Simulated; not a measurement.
# Charge state +1 of Te_O in SrO (Fm-3m), part 2 of 2

How does the lattice of SrO (Fm-3m) respond to Te_O at charge +1, and which states lie at the filling edge? The model is a cell of 24 host atoms with 1 O taken out and 1 Te put in.

Plane-wave PAW DFT, r2SCAN; relaxation and single points of a defect supercell at fixed charge in a uniform background.

So far: The structure; Relaxing the atoms, r2SCAN.

## (3) Single point on the relaxed structure

Level of this step: plane-wave PAW DFT, r2SCAN; single point of a charged defect supercell on the structure relaxed with r2SCAN; PAW set soft_1.

Defect states can disperse in a cell of this size, so the energy is taken again at a 2×2×2 shifted mesh, on the relaxed structure. This run also reports how far each state near the gap is spread, and the spin density at the nuclei.

The sampling is now a 2×2×2 shifted mesh.

Contents of qp1_M1.point/input.yaml:

```yaml
crystal:
  checkpoint: "../qp1_M1.relax.run"
  host: checkpoint
total_charge: 1
basis:
  ecutwfc: 500
  xc_grid: 2
hamiltonian:
  xc: r2scan
  pseudopotentials: { kind: paw, paw: { folder: soft_1 } }
kpoints:
  mp_grid: { grid: [2, 2, 2], shift: [0.5, 0.5, 0.5] }
magnetization:
  spin_polarized: true
  initial_magnetization: 1
  spin_locking: { lock_magnetization: hard }
scf:
  occupations: { method: fermi_dirac, width: 0.01 }
  max_iter: 100
output:
  forces: true
  eigenvalues: true
  charged_corrections:
    epsilon: 3.86
    static_epsilon: 21.43
    defect_position: [0.5, 0.5, 0.666667]
  eigenstates: { localisation: true }
  populations: true
  efg: {}
  band_densities: [{ bands: [v1, v1] }, { bands: [c1, c1] }]
  write_density: true
  write_potential: true
  volumetric_format: npy
  elf: true
checkpoint:
  read: "../qp1_M1.relax.run"
  write: "../qp1_M1.point.run"
  compress: false
  write_wavefunctions: false
  write_every: 100000
```

Started as:

```sh
> dft run input.yaml --threads 8 --pin off --max-ram 15073MiB --backend cpu --events-out ev --progress --plain --runs-dir out
```

Numbers of over 12 decimals in the logs are rounded to 6 here.

The program printed:

```text
[...]
crystal.checkpoint: the structure is that of <dir>, a `relax` run, at its step 9: its result, under r2scan at a charge of 1 e; 24 atoms read, 0 with a starting moment; crystal.structure_sha256 for this input is
Sr, Te: output.efg is read without spin–orbit coupling, which moves field gradients at and beside such atoms by some per cent and up to a factor of two; PAW files take it under magnetization.noncollinear and magnetization.spin_orbit
[...]
Crystal: 24 atoms, lattice volume = 412.229 Å³
Basis set: ecut = 500 eV, 10419 PW (Γ), exchange–correlation on 108×108×160 points (8 copies of the dense FFT grid, shifted against one another)
Bands: 125, of which v1, the nominal top of the filled ones, is band 101 counted from 1 (100 counted from 0)
Symmetry: 1 space group operations
[...]
k-points: 4 of 8 (time reversal used)
[...]
Stability of the state it starts from, as read at its close in the collinear treatment: not read, because the mixer in use, unlike msr1, does not test its closes by its own steps (another_mixer); its run was given moments
Starting moments: Σ|m| = 1 μB on 24 of 24 sites; this step starts from the density that it was given
[...]
SCF iter  14: F=-55955.791578 eV  HF=-55955.791578 eV  |F-HF|=3.46e-9  |Δ(HF+E_count)|=   1.10e-8  Δρ=8.05e-7 (↑8.05e-7 ↓7.62e-7)  dr2=8.45e-9  dr2_τ=1.10e-10  dr2_m=9.23e-11  M=1.000 μB ∫|m|=1.125 μB  ethr=9.91e-12  ⟨swp⟩=8.0  Hψ=5986  notcnv=0
SCF 1 converged in 14 iterations: F = -55955.791578 eV  dr2 = 8.45e-9
[...]
this state was not tested for a lower state beside it, because the mixer in use, unlike msr1, does not test its closes by its own steps (another_mixer; see scf.mixing.algorithm and scf.lower_state_search)
SCF converged after 14 iterations
Magnetization: 1.0000 μB (101.0000 up, 100.0000 down)
Absolute magnetization: 1.1229 μB (∫|ρ↑−ρ↓|, with the PAW one-centre terms)
[...]
Per-site moments (μB) at R_I (Å): [(-0.000154336, 1.039366), (0.023271, 0.991690), (-0.00199206, 1.047725), [... 21 left out ...]
Free energy (F): -55955.791578 eV
[...]
Internal energy: -55955.786777 eV  (E = F + TS)
E sigma→0 (E₀):  -55955.789177 eV
Entropy (-TS):   -0.004801 eV (-0.200 meV/atom)
Fermi energy:    8.656971 (↑ 10.346951, ↓ 8.656971) eV
[...]
--- Forces (eV/Å), atoms counted from 1 ---
  atom   1  Sr     0.03650272     0.03626861     0.04319640
  atom   2  O      0.01491013     0.01604684     0.09939941
  [... 2 atoms left out ...]
  atom   5  Sr     0.07922006     0.07885159    -0.02415905
  [... 3 atoms left out ...]
  atom   9  Sr     0.14476707     0.05101262     0.11176954
  [... 1 atom left out ...]
  atom  11  Sr    -0.05198848    -0.14466234    -0.11139944
  [... 3 atoms left out ...]
  atom  15  Sr     0.05122942     0.14458552     0.11214244
  [... 1 atom left out ...]
  atom  17  Sr    -0.14433000    -0.05172607    -0.11140483
  atom  18  O      0.00019086    -0.00031258     0.00034621
  [... 1 atom left out ...]
  atom  20  O      0.04752186     0.04727914     0.01249547
  atom  21  Sr    -0.07872072    -0.07863259     0.02367945
  atom  22  O     -0.04924423    -0.04917250    -0.01311845
  [... 1 atom left out ...]
  atom  24  Te     0.00168896     0.00158330     0.00042608
  max |Σ_I F_I| component: 1.03e-3 eV/Å
--- PAW observables at the nuclei: V_zz in 10²¹ V/m², potentials from the cell's mean, atoms counted from 1 ---
  [... 8 lines on atoms farther from the defect left out ...]
  atom   5  Sr V_zz =    -4.286158   η = 0.3075   by run symmetry: allowed
            electrostatic potential = -5512.066549 V   contact ρ = 414137.695832 e/Å³   contact ρ_s (e/Å³): all electrons +0.000074, valence -0.011197
  [... 6 lines on atoms farther from the defect left out ...]
  atom   9  Sr V_zz =    -4.878506   η = 0.3767   by run symmetry: allowed
[...]
atom  11  Sr V_zz =    -4.876381   η = 0.3772   by run symmetry: allowed
[...]
atom  15  Sr V_zz =    -4.884403   η = 0.3756   by run symmetry: allowed
[...]
atom  17  Sr V_zz =    -4.881426   η = 0.3769   by run symmetry: allowed
[...]
atom  18  O  V_zz =    -2.713960   η = 0.9208   by run symmetry: allowed
[...]
atom  20  O  V_zz =    +0.478391   η = 0.6932   by run symmetry: allowed
[...]
atom  21  Sr V_zz =    -4.282573   η = 0.3067   by run symmetry: allowed
[...]
atom  22  O  V_zz =    +0.477124   η = 0.6944   by run symmetry: allowed
[...]
atom  24  Te V_zz =   -29.813021   η = 0.0879   by run symmetry: allowed
[...]
--- Charged-cell corrections in eV (Makov–Payne, q = +1.000 e, ε = 3.860 of the electrons, 21.430 with the ions) ---
[...]
E_corr1          = +0.698536  (monopole, q²α_M/2εL)
  F Makov-Payne    = n/a  (the rows are of the electrons' constant alone; dft place-levels tells what screens the charge)
[...]
--- Band table (eV; the first three rows and the last of 8) ---
[...]
[... further k-points left out ...]
--- Löwdin populations: 24 sites ---
  site symbol       q [e]    m [muB]
     0     Sr      8.3237    -0.0006
     1      O      7.3826     0.0240
  [... 2 atoms left out ...]
     4     Sr      8.3285     0.0004
  [... 3 atoms left out ...]
     8     Sr      8.3259    -0.0015
  [... 1 atom left out ...]
    10     Sr      8.3259    -0.0015
  [... 3 atoms left out ...]
    14     Sr      8.3259    -0.0015
  [... 1 atom left out ...]
    16     Sr      8.3259    -0.0015
    17      O      7.3024     0.1120
  [... 1 atom left out ...]
    19      O      7.3670     0.0143
    20     Sr      8.3285     0.0004
    21      O      7.3669     0.0144
  [... 1 atom left out ...]
    23     Te     16.9221     0.4665
  spilling = 0.016922 (of n_electrons = 201.000000)
--- Band densities, each state counted as filled ---
  window                                       electrons  max residual (eV)  cut levels
  bands: [v1, v1]                    1.000000 + 1.000000             4.4e-4           0
  bands: [c1, c1]                    1.000000 + 1.000000             3.1e-4           0
```

Wall time 47 s (8 threads of Arm Neoverse V1, shared host); peak memory 2.7 GiB.

Under r2SCAN at a 2×2×2 shifted mesh the largest force component on this structure is 0.21 eV/Å, so it isn't at rest in these settings.

States next to the filling edge at the first k-point, on the run's own zero (eigenstates.tsv). The participation number counts the atoms that a state is spread over, of 24; bands count from 0.

| spin | band | energy (eV) | occupation | participation | largest share on | share |
| --- | --- | --- | --- | --- | --- | --- |
| down | 94 | 8.099 | 1.00 | 6.9 | O12 | 0.24 |
| down | 95 | 8.187 | 1.00 | 7.5 | O12 | 0.16 |
| down | 96 | 8.219 | 1.00 | 9.6 | O12 | 0.15 |
| down | 97 | 8.323 | 1.00 | 7.9 | O12 | 0.15 |
| down | 98 | 8.522 | 1.00 | 7.5 | Te24 | 0.30 |
| down | 99 | 8.592 | 1.00 | 4.5 | Te24 | 0.42 |
| down | 100 | 8.915 | 0.00 | 3.9 | Te24 | 0.38 |
| down | 101 | 12.252 | 0.00 | 21.0 | Sr9 | 0.07 |
| down | 102 | 12.948 | 0.00 | 20.7 | Sr7 | 0.07 |
| down | 103 | 13.043 | 0.00 | 20.3 | Sr21 | 0.07 |
| down | 104 | 13.438 | 0.00 | 21.1 | Sr7 | 0.06 |
| up | 95 | 8.104 | 1.00 | 7.9 | O10 | 0.16 |
| up | 96 | 8.133 | 1.00 | 9.5 | O12 | 0.16 |
| up | 97 | 8.215 | 1.00 | 10.6 | O8 | 0.11 |
| up | 98 | 8.236 | 1.00 | 7.8 | Te24 | 0.30 |
| up | 99 | 8.432 | 1.00 | 7.8 | Te24 | 0.28 |
| up | 100 | 8.440 | 1.00 | 8.1 | Te24 | 0.28 |
| up | 101 | 12.248 | 0.00 | 20.9 | Sr9 | 0.07 |
| up | 102 | 12.925 | 0.00 | 20.9 | Sr21 | 0.07 |
| up | 103 | 13.018 | 0.00 | 20.0 | Sr21 | 0.07 |
| up | 104 | 13.423 | 0.00 | 21.1 | Sr7 | 0.06 |
| up | 105 | 13.459 | 0.00 | 20.0 | Sr5 | 0.08 |

Löwdin populations of the atoms near the centre, and their excess over far atoms of the same element, which can also hold differences between inequivalent host sites (the log counts sites from 0):

| atom | distance from the centre (Å) | electrons | excess |
| --- | --- | --- | --- |
| Te24 | 0.00 | 16.922 | - |
| Sr5 | 2.88 | 8.328 | 0.005 |
| Sr15 | 2.88 | 8.326 | 0.003 |
| Sr21 | 2.88 | 8.329 | 0.005 |
| Sr9 | 2.88 | 8.326 | 0.003 |
| Sr17 | 2.88 | 8.326 | 0.003 |
| Sr11 | 2.89 | 8.326 | 0.003 |
| O22 | 3.64 | 7.367 | 0.003 |

The largest moments in the atoms' spheres: Te24 0.28, O6 0.19, O12 0.10, O18 0.10, O4 0.02, O2 0.02 μB.

Isotropic hyperfine couplings from the contact spin densities (Fermi contact term with core polarisation, no dipolar part), the largest:

| atom | isotope | distance from the centre (Å) | contact spin density (e/Å³) | A (MHz) |
| --- | --- | --- | --- | --- |
| Te24 | 125Te | 0.00 | 0.358 | -75.4 |
| O6 | 17O | 3.65 | 0.211 | -19.0 |
| O12 | 17O | 3.65 | 0.125 | -11.2 |
| O18 | 17O | 3.65 | 0.125 | -11.2 |
| Sr3 | 87Sr | 4.43 | -0.110 | 3.2 |
| Sr23 | 87Sr | 4.44 | -0.110 | 3.2 |
| Sr11 | 87Sr | 2.89 | -0.0868 | 2.5 |
| Sr17 | 87Sr | 2.88 | -0.0867 | 2.5 |
| Sr15 | 87Sr | 2.88 | -0.0866 | 2.5 |
| Sr9 | 87Sr | 2.88 | -0.0865 | 2.5 |

Spin density in the ac plane at fractional y = 0.500, through the centre, with atoms of O and Te within 0.45 Å of it.

Ten even steps from '0' (0.00 e/Å³) to '9' (0.17 e/Å³), each cell a mean:
```
11000000001000000000
00000000000000000000
00000000000000000000
00000000000000000000
00000000000000000000
00000011000000000000
11000122000110000011
97100023223222000159
45200012211122100015
00000000110012100000
00000000000000000000
00000000000000000000
00000000000000000000
00000000000000000000
00000000000000000000
10000000001000000001
11000000000000000000
00000000000000000000
00000000000000000000
00000000000000000000
00000000000000000000
00000000000000000000
00000000000000000000
10000000001000000001
```
Columns run along a (7.3 Å), rows up along c (10.9 Å). Atoms in or near the plane, at fractional coordinates: O at (0.99, 0.00), O at (0.01, 0.33), O at (0.00, 0.67), O at (0.50, 0.00), O at (0.50, 0.34), Te at (0.50, 0.67).

Electrostatic potential energy in the ac plane at fractional y = 0.500, through the centre, with atoms of O and Te within 0.45 Å of it. With pseudopotentials it is smooth inside the atoms' cores, unlike the true potential.

Values in eV, 13 rows by 16 columns, each cell a mean:
```
-12  -4  13  12  11  11  12   0 -13  -9  12  12  11  11  12   0
 13  13  13  13  12  11  11  13  13  13  13  12  10  10  10  12
 12  12  12  12  11   8   4   5   9  11  11  11  12  12  12  12
 -3  11  13  12  10  -1 -20  -7  -8  -6   8  12  13  14   4 -11
-23 -12  12  13  12   8 -10  -4   8 -11 -10   9  12  13   9 -12
 10  10  13  13  12  11  10   3  -6 -10  -2   8  11  12  12  13
 12  11  10  11  11  12  12  13  12  11  11  11  12  12  12  12
  8  12  11  10  11  13   8   1   8  13  11  11  12  14  11   4
-24  -7  12  12  11  13   4 -22 -24  -6  12  11  11  12   6 -20
 -1   0  12  12  10  10  11   9   0   3  12  12  10  10  11   9
 12  12  12  11  10  10   9  10  11  11  11  11  10  10  10  11
 12  11   9   9  11  12  12  11  12  10   9   9  11  13  12  10
-16   4  12  10  10  12   3 -21 -16   3  12  11  11  13  -1 -22
```
Columns run along a (7.3 Å; values clipped at the 3rd and 97th percentile), rows up along c (10.9 Å). Atoms in or near the plane, at fractional coordinates: O at (0.99, 0.00), O at (0.01, 0.33), O at (0.00, 0.67), O at (0.50, 0.00), O at (0.50, 0.34), Te at (0.50, 0.67).

ELF in the ac plane at fractional y = 0.500, through the centre, with atoms of O and Te within 0.45 Å of it. It is the smooth field of the valence electrons, not physical close to the nuclei.

Ten even steps from '0' (0.02) to '9' (0.81), each cell a mean:
```
79961004897897100489
99961000379997200047
45531000014664100002
00000134321010000000
10001588886300001222
63002687667851003788
98401685212586104899
69831486200158512797
79961167510037731489
99972016864347840048
46641001478888840002
00100000024677520000
00000012321111100222
62000037886200003688
98400049999840003899
69840038976983002797
78971004897996100389
99972000379996100037
56641000014553100002
01100000000000000000
00000001210000001232
62000036876200003788
98300038999830004899
69830027976983003896
```
Columns run along a (7.3 Å), rows up along c (10.9 Å). Atoms in or near the plane, at fractional coordinates: O at (0.99, 0.00), O at (0.01, 0.33), O at (0.00, 0.67), O at (0.50, 0.00), O at (0.50, 0.34), Te at (0.50, 0.67).

## (4) A series in k-mesh

Contents of qp1_M1.s0/input.yaml:

```yaml
crystal:
  checkpoint: "../qp1_M1.relax.run"
  host: checkpoint
total_charge: 1
basis:
  ecutwfc: 500
  xc_grid: 2
hamiltonian:
  xc: r2scan
  pseudopotentials: { kind: paw, paw: { folder: soft_1 } }
kpoints:
  mp_grid: { grid: [1, 1, 1] }
magnetization:
  spin_polarized: true
  initial_magnetization: 1
  spin_locking: { lock_magnetization: hard }
scf:
  occupations: { method: fermi_dirac, width: 0.01 }
  max_iter: 100
output:
  forces: true
  eigenvalues: true
  charged_corrections:
    epsilon: 3.86
    static_epsilon: 21.43
    defect_position: [0.5, 0.5, 0.666667]
checkpoint:
  read: "../qp1_M1.relax.run"
  write: "../qp1_M1.s0.run"
  compress: false
  write_wavefunctions: false
  write_every: 100000
```

Single points on the same structure, on Arm Neoverse V1, shared host:

| setting | threads | energy less the last (eV) | largest force (eV/Å) | SCF cycles | time | peak memory (GiB) |
| --- | --- | --- | --- | --- | --- | --- |
| 1x1x1 Gamma | 8 | 0.6512 | 0.115 | 21 | 10 s | 0.97 |
| 1x1x1 quarter point | 8 | 0.1253 | 0.002 | 2 | 4.8 s | 1.1 |
| 1x1x1 zone corner | 8 | -0.2962 | 0.100 | 12 | 7.5 s | 1.2 |
| 2x2x2 Gamma | 8 | -0.0294 | 0.212 | 18 | 37 s | 2.9 |
| 3x3x3 Gamma | 8 | 0.0000 | 0.274 | 13 | 1.8 min | 3.4 |

## (5) Summary of results

| Quantity | Value |
| --- | --- |
| charge | +1 |
| total moment | 1.00 μB, locked in the input |
| energy gained in the first finished relaxation of this state as set up | 5.48 eV, from the randomly displaced start |
| largest displacement from the ideal sites | 0.31 Å |
| neighbours of Te24 | Sr 2.88, Sr 2.88, Sr 2.88, Sr 2.88, Sr 2.88, Sr 2.88 Å |
| move of Te24 off its site | 0.00 Å |
| states at the filling edge | filled in part |
| largest moment in an atom's sphere | 0.28 μB on Te24 |

In words: At charge +1 the cell relaxes by 5.48 eV from its start (a figure that depends in part on that start) in its first finished relaxation; after the last one (r2SCAN) atoms stand up to 0.31 Å from the ideal sites. The energy fell by 5.484 eV from the randomly displaced start; against the sites as typed, Sr9 ends farthest off, by 0.31 Å, once the mean shift is taken out. Under r2SCAN at a 2×2×2 shifted mesh, some levels at the filling edge are filled in part, under a smearing of 0.01 eV. Keep in mind: the images are only 7.3 Å apart; r2SCAN makes the gap too small and tends to spread out bound carriers; spin–orbit coupling, which can matter with heavy atoms, is left out; force components of up to 0.21 eV/Å remain in a run at the final settings.

[Logs are printed without paths, hosts, clocks, repeated set-up lines and the standing remarks that a program may print on its own settings, such as how far it seeks lower states.]

[Hosts, paths, dates, database ids (printed as entryN), source tags and the programs' standing remarks are cut or masked in the printed files.]

[A defect's name tells the site on which it was built; relaxed atoms can leave that site.]

[For some hosts the program warned that the k-mesh of the response run may be too coarse for force constants and the static dielectric constant; such warnings are not shown here.]
